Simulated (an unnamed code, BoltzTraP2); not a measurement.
# Carriers in CuI

How do electrons and holes move in CuI? Find the band edges, their curvature and the transport coefficients against doping.

Method: DFT LDA, scalar-relativistic, plane waves, PAW, in the unnamed code.

### Step 1. Set-up

Symmetry: P-3m1, No. 164, trigonal system. The conventional cell has a = 4.129 Å, b = 4.129 Å, c = 7.478 Å, α = 90.00°, β = 90.00°, γ = 120.00°. Cu has 4 I at 2.58 to 2.68 Å and 3 Cu at 2.74 Å nearest. Nearest to I lie 4 Cu at 2.58 to 2.68 Å. Farther neighbours and most contacts between anions are not listed.

As a file:

```cif
data_structure
_symmetry_space_group_name_H-M 'P 1'
_symmetry_Int_Tables_number 1
_cell_length_a 4.1286
_cell_length_b 4.1286
_cell_length_c 7.4781
_cell_angle_alpha 90.000
_cell_angle_beta 90.000
_cell_angle_gamma 120.000
_cell_volume 110.39
loop_
_atom_site_label
_atom_site_type_symbol
_atom_site_fract_x
_atom_site_fract_y
_atom_site_fract_z
_atom_site_occupancy
Cu1 Cu 0.66667 0.33333 0.58995 1
Cu2 Cu 0.33333 0.66667 0.41005 1
I3 I 0.33333 0.66667 0.75475 1
I4 I 0.66667 0.33333 0.24525 1
```

### Step 2. A first look on a coarse mesh

A cheap first run: it tells metal from semiconductor and sets the mesh and the occupations of what follows.

input.yaml

```yaml
crystal:
  lattice:
    - [4.128618, 0.0, 0.0]
    - [-2.064309, 3.575488, 0.0]
    - [0.0, 0.0, 7.478106]
  atoms:
    - { symbol: Cu, position: [0.666667, 0.333333, 0.589952] }
    - { symbol: Cu, position: [0.333333, 0.666667, 0.410048] }
    - { symbol: I, position: [0.333333, 0.666667, 0.754748] }
    - { symbol: I, position: [0.666667, 0.333333, 0.245252] }
kpoints:
  mp_grid: { grid: [6, 6, 4] }
hamiltonian:
  xc: lda
scf:
  occupations: { method: gaussian, width: 0.1 }
output:
  forces: true
  stress: true
  eigenvalues: true
```

Run with:

```sh
$ dft run input.yaml --threads 2 --pin off --max-ram 5120MiB --backend cpu --events-out ev --progress --plain --runs-dir out
```

Numbers of over 12 decimals in the logs are rounded to 6 here.

Output:

```text
Warning: the atoms were moved onto the symmetric positions of the space group found under crystal.symmetry.tolerance 1.0e-5 (fractional; no operation is sought that the atoms, as they stand in a round, miss by more than twice it, and no atom is moved by as much as it), and the run uses the moved positions. Before a round's move an operation carried an atom to 4.13e-6 Å from where it should land, the largest such dist [...]
Engine: dft, x86_64-unknown-linux-gnu
Pseudopotentials: kind: paw
Pseudopotential: Cu, paw, valence charge 19, recommended cutoff 420 eV (normal), Cu.paw
Pseudopotential: I, paw, valence charge 17, recommended cutoff 420 eV (normal), I.paw
Functional definition: SPW92
  exchange = slater_x
  correlation = pw_c
Crystal: 4 atoms, lattice volume = 110.390 Å³
Basis set: ecut = 420 eV, 2125 PW (Γ)
Bands: 44, of which v1, the nominal top of the filled ones, is band 36 counted from 1 (35 counted from 0)
Symmetry: 12 space group operations
Space group: P-3m1 (ITA 164), of the structure as read, at distance tolerance 4.8e-5 Å
k-points: 24 of 144
Non-local potential: Cu, projectors of the file, l = 0: 3, l = 1: 2, l = 2: 3, l = 3: 1
Non-local potential: I, projectors of the file, l = 0: 2, l = 1: 2, l = 2: 2, l = 3: 2
PAW form: soft (Blöchl's): semilocal exchange-correlation on the pseudo side does not see the compensation charge
PAW frozen core: Cu, regenerated for the run's functional, and the local potential with it (the file was generated under x = pbe(κ = 0.804, μ = 0.219515), c = pbe(β = 0.066725))
PAW frozen core: I, regenerated for the run's functional, and the local potential with it (the file was generated under x = pbe(κ = 0.804, μ = 0.219515), c = pbe(β = 0.066725))
PAW one-centre angular grid: Cu, 590 points (default); XC on 64 Gauss nodes
PAW one-centre angular grid: I, 590 points (default); XC on 64 Gauss nodes
Initial density: superposition of atomic densities (neutral atoms: chi_scale 0, normalization atom), corrected by the library's trained network
Initial wavefunctions: pseudopotential atomic-orbital guess
Functional: x = slater, c = lda
SCF iter   1: F=—  HF=-27823.516309 eV  |F-HF|=—  |Δ(HF+E_count)|=         —  Δρ=1.16e-2  dr2=7.00e-2  ethr=1.77e-3  ⟨swp⟩=8.5  Hψ=4715  notcnv=0  defer=1
preconditioner: auto → Resta (q_TF=auto, 2.541 Å⁻¹)  ε∞=6.5  [insulator: Δε(μ)=1.403 eV  Ē_g=9.022 eV  σ=0.100 eV  W_gap=1.00  n_scr=36 (ndim 8)  ℏωp=21.2 eV  f_vac=0.205  D(μ)=0.00/eV (n_scr^D=0)  ε∞_Penn≈6.5]
SCF iter   2: F=—  HF=-27823.511910 eV  |F-HF|=—  |Δ(HF+E_count)|=   4.40e-3  Δρ=7.19e-3  dr2=4.45e-2  ethr=9.72e-5  ⟨swp⟩=2.0  Hψ=2245  notcnv=0  defer=58
SCF iter   3: F=—  HF=-27823.499056 eV  |F-HF|=—  |Δ(HF+E_count)|=   1.29e-2  Δρ=2.67e-3  dr2=4.60e-3  ethr=6.19e-5  ⟨swp⟩=2.0  Hψ=1450  notcnv=0  defer=34
automatic band count: iteration 3 solves 43 bands in place of 44: the levels show a gap, and the empty bands left out lie too high to hold charge; the band table lists the bands solved (type scf.n_extra_bands for more)
SCF iter   4: F=—  HF=-27823.498303 eV  |F-HF|=—  |Δ(HF+E_count)|=   7.54e-4  Δρ=3.41e-4  dr2=1.03e-4  ethr=6.38e-6  ⟨swp⟩=2.0  Hψ=1339  notcnv=0  defer=34
SCF iter   5: F=—  HF=-27823.498308 eV  |F-HF|=—  |Δ(HF+E_count)|=   5.25e-6  Δρ=1.36e-4  dr2=2.21e-5  ethr=1.43e-7  ⟨swp⟩=2.0  Hψ=1641  notcnv=0  defer=34
SCF iter   6: F=—  HF=-27823.498305 eV  |F-HF|=—  |Δ(HF+E_count)|=   3.14e-6  Δρ=6.69e-5  dr2=4.45e-6  ethr=3.07e-8  ⟨swp⟩=2.0  Hψ=1271  notcnv=0  defer=33
SCF iter   7: F=—  HF=-27823.498305 eV  |F-HF|=—  |Δ(HF+E_count)|=   3.07e-7  Δρ=1.92e-5  dr2=4.30e-7  ethr=6.17e-9  ⟨swp⟩=2.0  Hψ=1333  notcnv=0  defer=33
SCF iter   8: F=-27823.498305 eV  HF=-27823.498305 eV  |F-HF|=4.56e-8  |Δ(HF+E_count)|=   2.76e-8  Δρ=6.42e-6  dr2=5.29e-8  ethr=1.39e-10  ⟨swp⟩=9.7  Hψ=4441  notcnv=0
SCF 1 converged in 8 iterations: F = -27823.498305 eV  dr2 = 5.29e-8
  greatest PAW one-centre occupation: 1.000 electrons in one spin orbital (limit 2), on the Cu atom at site 1 (counted from 0), in its partial waves of l = 0
SCF converged after 8 iterations
Free energy (F): -27823.498305 eV
Harris-Foulkes:  -27823.498305 eV  (|F-HF|=4.56e-8)
Internal energy: -27823.498305 eV  (E = F + TS)
E sigma→0 (E₀):  -27823.498305 eV
Fermi energy:    8.336748 eV
--- Per-component energies (eV) ---
  E_band       = -1751.880780
  E_kinetic    = 981.980879
  E_local      = -17733.241008  (includes V_loc(G=0)·N_el)
  E_nonlocal   = 641.181526
  E_hartree    = 8312.414217
  E_xc         = -429.223092
  E_vxc        = -483.801655  (∫ρ·V_xc dr)
  E_paw        = -12527.815327  (= ΣΔE_a)
  E_vpaw       = -1782.852679  (= ΣTr[D̂ρ^β])
  E_aug_tail   = 0.000544  (compensation charges beyond the density's cutoff)
  E_ewald      = -7071.257795
  E_core_change = 2.461750  (= ΣΔE_core)
  E_smearing   = -0.000000  (= −TS)
  E_closure    = 0.000000  (closes the sum)
  Σ components = -27823.498305   (vs F -27823.498305, Δ=0.00e0)
--- Forces (eV/Å), atoms counted from 1 ---
  atom   1  Cu    -0.00000000     0.00000000    -0.04639613
  atom   2  Cu     0.00000000    -0.00000000     0.04639613
  atom   3  I     -0.00000000     0.00000000    -0.47776813
  atom   4  I      0.00000000    -0.00000000     0.47776813
  max |Σ_I F_I| component: 2.31e-18 eV/Å
--- Stress (GPa, compression-positive) ---
       -3.515542      -0.000000       0.000000
        0.000000      -3.515542      -0.000000
       -0.000000      -0.000000      -3.796354
  P = ⅓ Tr σ = -3.6091 GPa (-36.091 kbar)
--- Band table (eV; the first three rows and the last of 24) ---
  k-point 0: bands = [... 32 lower, 7.2223, 7.2223, 7.5988, 7.5988, 9.0699, 10.4494, 12.3027, 13.2899, ... 3 higher]
  k-point 1: bands = [... 32 lower, 7.2473, 7.2473, 7.5624, 7.5624, 9.7225, 10.4678, 12.2114, 13.1921, ... 3 higher]
  k-point 2: bands = [... 32 lower, 7.2799, 7.2799, 7.5183, 7.5183, 10.3841, 10.3987, 12.2796, 13.1187, ... 3 higher]
  k-point 23: bands = [... 32 lower, 6.1111, 6.5381, 6.5381, 6.8992, 10.7629, 10.7629, 11.5204, 13.3887, ... 3 higher]
```

It took 3.8 s on 2 threads of Intel Xeon Platinum 8488C (Sapphire Rapids), shared host; peak memory 0.48 GiB.

The column dr2 measures how far the density is from self-consistency, as an energy; F and HF (Harris–Foulkes) agree once it is small.

This step gave:

- free energy: -27823.4983 eV
- pressure: -3.609 GPa
- energy per atom: -6955.8746 eV
- volume per atom: 27.60 Å³
- VBM k: 0, 0, 0
- CBM k: 0, 0, 0
- gap on the ground-state mesh: 1.471 eV
- direct gap on the ground-state mesh: 1.471 eV

Force by atom:

```
atom  x (eV/Å)  y (eV/Å)  z (eV/Å)   size
 Cu1     0.000     0.000    -0.046  0.046
 Cu2     0.000     0.000     0.046  0.046
  I3     0.000     0.000    -0.478  0.478
  I4     0.000     0.000     0.478  0.478
```

The cell starts stretched (-3.6 GPa), and the mesh shows a gap of 1.47 eV.

### Step 3. Relaxation

Band edges move by tens of meV for each per cent of volume, so cell and ions are relaxed before anything is read from the bands.

input.yaml, the sections that differ from step 2:

```yaml
kpoints:
  mp_grid: { grid: [9, 9, 4] }
scf:
  occupations: { method: gaussian, width: 0.02 }
output:
  forces: true
  stress: true
  eigenvalues: true
  write_density: true
  write_potential: true
  elf: true
  volumetric_format: npy
relax:
  adjacent_minimum: "off"
  f_tol: 0.005
  max_steps: 80
  cell: { stress_tol: 0.05 }
# crystal, hamiltonian: as in step 2
```

Output:

```text
[...]
Crystal: 4 atoms, lattice volume = 110.390 Å³
Basis set: ecut = 420 eV, 2125 PW (Γ)
Bands: 44, of which v1, the nominal top of the filled ones, is band 36 counted from 1 (35 counted from 0)
Symmetry: 12 space group operations
[...]
k-points: 43 of 324
[...]
SCF iter   1: F=—  HF=-27823.519067 eV  |F-HF|=—  |Δ(HF+E_count)|=         —  Δρ=1.17e-2  dr2=7.11e-2  ethr=1.77e-3  ⟨swp⟩=8.3  Hψ=8496  notcnv=0  defer=2
[...]
SCF iter   8: F=-27823.501008 eV  HF=-27823.501008 eV  |F-HF|=3.49e-8  |Δ(HF+E_count)|=   3.38e-8  Δρ=5.87e-6  dr2=4.77e-8  ethr=1.39e-10  ⟨swp⟩=14.6  Hψ=13835  notcnv=0
SCF 1 converged in 8 iterations: F = -27823.501008 eV  dr2 = 4.77e-8
[...]
relax step   1: F+E_penalty+E_count = -27823.50100808 eV  Δ(F+E_penalty+E_count) = +0.000e0 eV  max|allowed force component| = 4.788e-1 eV/Å  Δτ_max = 0.0000 Å  P = -3.625 GPa  Ω = 110.390 Å³  (8 SCF iters, dr2 threshold 1.00e-7 eV, accepted)
Crystal: 4 atoms, lattice volume = 100.259 Å³
Basis set: ecut = 420 eV, 1957 PW (Γ)
[...]
iter 1 solved again at ethr=1.50e-4 eV; its pass at ethr=3.10e-3 eV (dr2=1.08e-1 eV) is discarded
[...]
SCF iter   9: F=-27823.610004 eV  HF=-27823.610004 eV  |F-HF|=7.45e-9  |Δ(HF+E_count)|=   6.26e-8  Δρ=5.50e-6  dr2=2.17e-8  ethr=5.56e-10  ⟨swp⟩=10.0  Hψ=13406  notcnv=0
SCF 2 converged in 9 iterations: F = -27823.610004 eV  dr2 = 2.17e-8
relax step   2: F+E_penalty+E_count = -27823.61000360 eV  Δ(F+E_penalty+E_count) = -1.090e-1 eV  max|allowed force component| = 2.159e-1 eV/Å  Δτ_max = 0.0215 Å  P = +0.529 GPa  Ω = 100.259 Å³  energy of the carried Pulay correction = +3.163e-3 eV  (9 SCF iters, dr2 threshold 4.00e-7 eV, accepted)
Crystal: 4 atoms, lattice volume = 97.769 Å³
Basis set: ecut = 420 eV, 1943 PW (Γ)
[...]
SCF iter   8: F=-27823.624535 eV  HF=-27823.624535 eV  |F-HF|=1.09e-8  |Δ(HF+E_count)|=   9.84e-8  Δρ=9.03e-6  dr2=5.50e-8  ethr=5.56e-10  ⟨swp⟩=11.3  Hψ=14329  notcnv=0
SCF 3 converged in 8 iterations: F = -27823.624535 eV  dr2 = 5.50e-8
  Residual-converged pass: ⟨swp⟩=1.0  Hψ=2064  notcnv=0  max |occ|·‖R‖ = 7.1e-9 eV (tolerance 1.0e-8 eV)  dr2=5.50e-8  dr2_onsite=4.46e-8  max |Δocc| = 0.0e0
relax step   3: F+E_penalty+E_count = -27823.62453476 eV  Δ(F+E_penalty+E_count) = -1.453e-2 eV  max|allowed force component| = 4.219e-2 eV/Å  Δτ_max = 0.0692 Å  P = +0.105 GPa  Ω = 97.769 Å³  energy of the carried Pulay correction = +3.987e-3 eV  (8 SCF iters, dr2 threshold 4.00e-7 eV, accepted)
[...]
relax step   4: F+E_penalty+E_count = -27823.62565924 eV  Δ(F+E_penalty+E_count) = -1.124e-3 eV  max|allowed force component| = 2.098e-2 eV/Å  Δτ_max = 0.0080 Å  P = +0.057 GPa  Ω = 97.605 Å³  energy of the carried Pulay correction = +4.042e-3 eV  (6 SCF iters, dr2 threshold 2.25e-7 eV, accepted)
[...]
relax step   5: F+E_penalty+E_count = -27823.62574292 eV  Δ(F+E_penalty+E_count) = -8.368e-5 eV  max|allowed force component| = 1.068e-2 eV/Å  Δτ_max = 0.0023 Å  P = -0.015 GPa  Ω = 97.622 Å³  energy of the carried Pulay correction = +4.037e-3 eV  (6 SCF iters, dr2 threshold 2.75e-8 eV, accepted)
[...]
relax step   6: F+E_penalty+E_count = -27823.62577819 eV  Δ(F+E_penalty+E_count) = -3.527e-5 eV  max|allowed force component| = 5.554e-3 eV/Å  Δτ_max = 0.0018 Å  P = -0.005 GPa  Ω = 97.594 Å³  energy of the carried Pulay correction = +4.046e-3 eV  (6 SCF iters, dr2 threshold 7.13e-9 eV, accepted)
[...]
relax step   7: F+E_penalty+E_count = -27823.62578795 eV  Δ(F+E_penalty+E_count) = -9.763e-6 eV  max|allowed force component| = 1.362e-4 eV/Å  Δτ_max = 0.0015 Å  P = -0.000 GPa  Ω = 97.588 Å³  energy of the carried Pulay correction = +4.048e-3 eV  (6 SCF iters, dr2 threshold 1.93e-9 eV, accepted)
[...]
SCF iter   7: F=-27823.621752 eV  HF=-27823.621752 eV  |F-HF|=7.28e-12  |Δ(HF+E_count)|=  2.33e-10  Δρ=1.28e-7  dr2=1.49e-11  ethr=1.00e-12  ⟨swp⟩=7.3  Hψ=9418  notcnv=0
SCF 8 converged in 7 iterations: F = -27823.621752 eV  dr2 = 1.49e-11
relax step   8: F+E_penalty+E_count = -27823.62175211 eV  Δ(F+E_penalty+E_count) = +4.036e-3 eV  max|allowed force component| = 2.721e-4 eV/Å  Δτ_max = 0.0000 Å  P = -0.007 GPa  Ω = 97.588 Å³  stress off target by 1.03e-2 GPa  SCF on the basis re-selected at this cell (its energy is not comparable with the rows above)  (7 SCF iters)
basis re-selected at this cell: Δ(F+E_penalty+E_count) = +4.036e-3 eV, ΔP = -0.006 GPa vs the last step (what re-selecting the basis moved, of the pressure what is left beyond the Pulay correction that the steps carried, after the strain that the cell walked since its last selection, with what the two solves' SCF thresholds leave and, on support functions, any second-order correction that the steps lacked; it is no measure of the basis error at this ecutwfc). The dense FFT grid was sized anew with the basis: this SCF ran on 27×27×48 points, the steps before it on 30×30×50, so part of this shift can come from that change (see relax.cell in the input reference). [rest of the remark cut]
SCF converged after 7 iterations
Free energy (F): -27823.621752 eV
[...]
Internal energy: -27823.621752 eV  (E = F + TS)
E sigma→0 (E₀):  -27823.621752 eV
Fermi energy:    10.248589 eV
[...]
--- Forces (eV/Å), atoms counted from 1 ---
  atom   1  Cu     0.00000000    -0.00000000    -0.00008190
  atom   2  Cu     0.00000000     0.00000000     0.00008190
  atom   3  I      0.00000000    -0.00000000     0.00027207
  atom   4  I      0.00000000     0.00000000    -0.00027207
  max |Σ_I F_I| component: 2.31e-18 eV/Å
--- Stress (GPa, compression-positive) ---
       -0.004671       0.000000      -0.000000
        0.000000      -0.004671      -0.000000
        0.000000      -0.000000      -0.010263
  P = ⅓ Tr σ = -0.0065 GPa (-0.065 kbar)
--- Band table (eV; the first three rows and the last of 43) ---
  k-point 0: bands = [... 32 lower, 8.9721, 8.9890, 9.4671, 9.4671, 11.0299, 12.5024, 14.1818, 15.2057, ... 4 higher]
  k-point 1: bands = [... 32 lower, 9.0206, 9.0206, 9.3967, 9.3967, 11.8613, 12.5403, 13.9846, 15.0155, ... 4 higher]
  k-point 2: bands = [... 32 lower, 9.1003, 9.1003, 9.2949, 9.2949, 12.5127, 12.5904, 13.9794, 14.8964, ... 4 higher]
  k-point 42: bands = [... 32 lower, 7.6343, 8.1959, 8.1959, 8.4830, 12.5362, 12.5362, 13.4280, 15.0919, ... 4 higher]
--- Relaxed structure (7 steps of the walk, 7 accepted, 1 SCFs on fresh bases) ---
  F+E_penalty+E_count = -27823.62175211 eV   max|allowed force component| = 2.721e-4 eV/Å   (the final SCF, on the basis selected at the relaxed cell)
  cell:  # Å, volume = 97.5879 Å³
    - [4.007333, 0, 0]
    - [-2.003666, 3.470452, 0]
    - [0, 0, 7.017050]
  atoms:
    - { symbol: Cu, position: [0.666667, 0.333333, 0.594158] }
    - { symbol: Cu, position: [0.333333, 0.666667, 0.405842] }
    - { symbol: I, position: [0.333333, 0.666667, 0.767340] }
    - { symbol: I, position: [0.666667, 0.333333, 0.232660] }
```

It took 38 s on 2 threads; peak memory 0.57 GiB.

The steps of the relaxation:

| step | energy less that of the first step (eV) | largest force component (eV/Å) | pressure (GPa) | volume (Å³) |
| --- | --- | --- | --- | --- |
| 1 | 0.0000 | 0.4788 | -3.63 | 110.39 |
| 2 | -0.1090 | 0.2159 | 0.53 | 100.26 |
| 3 | -0.1235 | 0.0422 | 0.10 | 97.77 |
| 4 | -0.1247 | 0.0210 | 0.06 | 97.60 |
| 5 | -0.1247 | 0.0107 | -0.02 | 97.62 |
| 6 | -0.1248 | 0.0056 | -0.01 | 97.59 |
| 7 | -0.1248 | 0.0001 | 0.00 | 97.59 |
| 8* | -0.1207 | 0.0003 | -0.01 | 97.59 |

Relaxation steps marked * repeat the geometry before them on a plane-wave basis chosen anew for their cell, so energy and pressure can jump there.

Forces are held to the 12 operations that the run works with; a distortion that breaks them can't arise in this run.

```csv
"conventional cell, symmetrised",before,after,change
a (Å),4.129,4.007,-2.9 %
b (Å),4.129,4.007,-2.9 %
c (Å),7.478,7.017,-6.2 %
volume (Å³/atom),27.60,24.40,-11.6 %
```

The atoms that moved most (Å, as changes of fractional coordinates times the final cell):

```
atom     dx     dy      dz  length
  I3  0.000  0.000   0.088   0.088
  I4  0.000  0.000  -0.088   0.088
 Cu2  0.000  0.000  -0.030   0.030
 Cu1  0.000  0.000   0.030   0.030
```

The relaxed structure:

```cif
data_structure
_symmetry_space_group_name_H-M 'P 1'
_symmetry_Int_Tables_number 1
_cell_length_a 4.0073
_cell_length_b 4.0073
_cell_length_c 7.0170
_cell_angle_alpha 90.000
_cell_angle_beta 90.000
_cell_angle_gamma 120.000
_cell_volume 97.59
loop_
_atom_site_label
_atom_site_type_symbol
_atom_site_fract_x
_atom_site_fract_y
_atom_site_fract_z
_atom_site_occupancy
Cu1 Cu 0.66667 0.33333 0.59416 1
Cu2 Cu 0.33333 0.66667 0.40584 1
I3 I 0.33333 0.66667 0.76734 1
I4 I 0.66667 0.33333 0.23266 1
```

Numbers from this step:

* free energy: -27823.6218 eV
* pressure: -0.006535 GPa
* energy per atom: -6955.9054 eV
* volume per atom: 24.40 Å³
* gap on the ground-state mesh: 1.563 eV
* direct gap on the ground-state mesh: 1.563 eV

ELF in the ac plane at fractional y = 0.333, with atoms of Cu and I within 0.2 Å of it. It is the smooth field of the valence electrons, not physical close to the nuclei.

Ten even steps from '_' (0.02) to '@' (0.89), each cell a mean:
```
__..::::..__________________
--++++++--::______________..
**##%%##**==::__________..--
##%%%%%%##**--..______..::++
##########**--::........--++
##########**--..........::++
**######**==::............--
==******++--....::--::....::
--======--::..::++%%**--....
::::::::::....::##@@%%--....
..............::==**++::....
................::::::......
............::..........::::
..........::--------------::
::........--++**********++==
--......::++****++++++******
==::....==******--::--++**##
**::....++##**++::--::==**##
**--....++####++::==::==**##
**::__..++####**==----++####
++..____==##%%####****####%%
--______::++%%%%######%%%%##
__________::++####%%%%##++--
____________..--==++++==::__
```
Columns run along a (4.0 Å), rows up along c (7.0 Å). Atoms in or near the plane, at fractional coordinates: Cu at (0.67, 0.59), I at (0.67, 0.23).

Valence density in the ac plane at fractional y = 0.333, with atoms of Cu and I within 0.2 Å of it. It is the smooth field of the valence electrons, not physical close to the nuclei.

Ten steps, logarithmic in the rise over the least value, from '0' (0 e/Å³) to '9' (58 e/Å³), each cell a mean:
```
00000000000000
00000000000000
00000000000000
00000000000000
00100000000000
00110000000000
00000000121100
00000001354210
00000013787510
00000014898620
00000013687410
00000001344200
00000000111100
00000000111000
00000001111100
00000011222110
00000012555311
00000113676521
00000123676521
00000012565411
00000011232210
00000001111100
00000000000000
00000000000000
```
Columns run along a (4.0 Å), rows up along c (7.0 Å). Atoms in or near the plane, at fractional coordinates: Cu at (0.67, 0.59), I at (0.67, 0.23).

Electrostatic potential energy in the ac plane at fractional y = 0.333, with atoms of Cu and I within 0.2 Å of it. With pseudopotentials it is smooth inside the atoms' cores, unlike the true potential.

Values in eV, 24 rows by 14 columns, each cell a mean:
```
 13  13  13  13  13  13  14  14  13  13  13  14  14  14
 13  12  12  12  13  13  14  14  14  14  14  14  14  13
 12  11  10  10  11  12  13  14  14  14  14  14  13  13
 10   9   8   8  10  11  13  13  13  14  13  13  13  12
  9   6   4   5   8  10  12  12  12  12  12  12  12  11
  8   6   4   4   8  10  11  11  10  10  10  11  11  10
  9   7   6   6   9  10   9   6  -2  -7  -4   3   9  10
 10   9   8   9  10  10   6  -6 -25 -32 -27 -14   4   9
 11  11  11  11  11  10   0 -22 -39 -39 -39 -32  -5   8
 11  12  12  12  12  10  -2 -26 -39 -39 -39 -35  -8   7
 12  12  12  12  12  10   2 -18 -37 -39 -38 -28  -2   9
 12  12  12  12  12  11   7  -4 -23 -29 -25 -12   5  10
 11  11  11  11  11  11  10   8   2  -1   1   6  10  11
 11  11  10  10  11  11  11   9   6   5   6   8  10  11
 11  10  10  10  11  11   8   4  -2  -5  -3   2   7  10
 10  11  11  11  11   9   3  -6 -11 -11 -11  -9   1   8
 10  11  12  12  10   7  -6 -11  -1   6   2  -8  -8   3
 10  12  13  12  10   5  -9  -7  12  14  13   0 -11   0
 10  12  13  13  11   5  -9  -6  12  14  13   1 -10   0
 11  13  13  13  11   7  -6 -10   2   9   5  -6  -9   3
 12  13  14  13  12  10   2  -7 -10  -9 -10 -10   0   8
 13  14  14  14  13  12   8   3  -3  -6  -4   0   7  11
 13  14  14  14  14  13  12  11   9   8   9  10  12  13
 14  14  14  14  14  13  13  13  12  12  12  12  13  13
```
Columns run along a (4.0 Å; values clipped at the 3rd and 97th percentile), rows up along c (7.0 Å). Atoms in or near the plane, at fractional coordinates: Cu at (0.67, 0.59), I at (0.67, 0.23).

(Part 1 of 4 ends here.)

[Launcher and loader lines and one remark on files are left out of these logs.]

[Logs are printed without paths, hosts, clocks, repeated set-up lines and the standing remarks that a program may print on its own settings, such as how far it seeks lower states.]

[Hosts, paths, dates, database ids (printed as entryN), source tags and the programs' standing remarks are cut or masked in the printed files.]
